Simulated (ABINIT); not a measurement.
Two runs on Diamond (Fd-3m, 2 atoms a cell).

```xyz
2
Lattice="0.0000 1.7834 1.7834 1.7834 0.0000 1.7834 1.7834 1.7834 0.0000" Properties=species:S:1:pos:R:3 pbc="T T T"
C     0.0000    0.0000    0.0000
C     0.8917    0.8917    0.8917
```

The cell and positions come from the Crystallography Open Database and are kept as given unless a step says otherwise.

The first (ABINIT, G0W0 on PBE, norm-conserving files, 6×6×6 mesh, 56 bands, screening to 217.7 eV, Godby-Needs plasmon pole) moved the gap on the mesh from 4.21 eV to 5.48 eV.

Q: What gap does the second give (ABINIT, QSGW on PBE, norm-conserving files, 6×6×6 mesh, 56 bands, screening to 217.7 eV, Godby-Needs plasmon pole, carried to self-consistency)?

5.88 eV, that is +0.40 eV from the first. Updating levels and orbitals weakens the screening, and without vertex terms the gap overshoots.

The 6×6×6 mesh is coarse for this cell, which bears on the long-range parts of exchange and screening.

In the updated screening the q = 0 part is built from Kohn-Sham bands under a rigid shift, the other q from the quasiparticle levels.

Measured cost of this study's runs, whether or not they are used above (ABINIT, PBE, C, 2 atoms, cutoff 37 Ha), all on 8 MPI ranks of Arm Neoverse V2, shared host:

| run | k-mesh | bands | screening cutoff | frequencies | runs | wall time |
| --- | --- | --- | --- | --- | --- | --- |
| SCF | 10×10×10 | – | – | – | 1 | 2.4 s |
| states at fixed density | 6×6×6 | 64 | – | – | 1 | 2.5 s |
| screening | 6×6×6 | 56 | 8 Ha | plasmon pole | 1 | 3.8 s |
| G0W0 self-energy | 6×6×6 | 56 | 8 Ha | plasmon pole | 1 | 1.8 s |
| QSGW self-energy, one cycle | 6×6×6 | 56 | 8 Ha | plasmon pole | 5 | 42 to 43 s each |
| screening, one cycle | 6×6×6 | 56 | 8 Ha | plasmon pole | 8 | 1.3 to 3.8 s each |

Each time is that of one step. Some steps read the files of earlier runs, which need not all be listed here.

[Paths, hosts, dates, memory and timing lines, banners, echoed tables and standing remarks are left out of the program output.]

[Logs are printed without paths, hosts, clocks, repeated set-up lines and the standing remarks that a program may print on its own settings, such as how far it seeks lower states.]

[Runs of the session that timed out or met a known fault of the program may be left out.]

[Hosts, paths, dates, database ids (printed as entryN), source tags and the programs' standing remarks are cut or masked in the printed files.]

[G0W0 gaps are taken among the corrected bands and points alone; a level outside them can change the order at an edge.]

[Where the unnamed code stands beside ABINIT at settings called matched, ABINIT's density can come from a denser mesh and the files from another edition; pairs whose starting gaps differed by over 0.03 eV were left out, so agreement reads better than it is.]
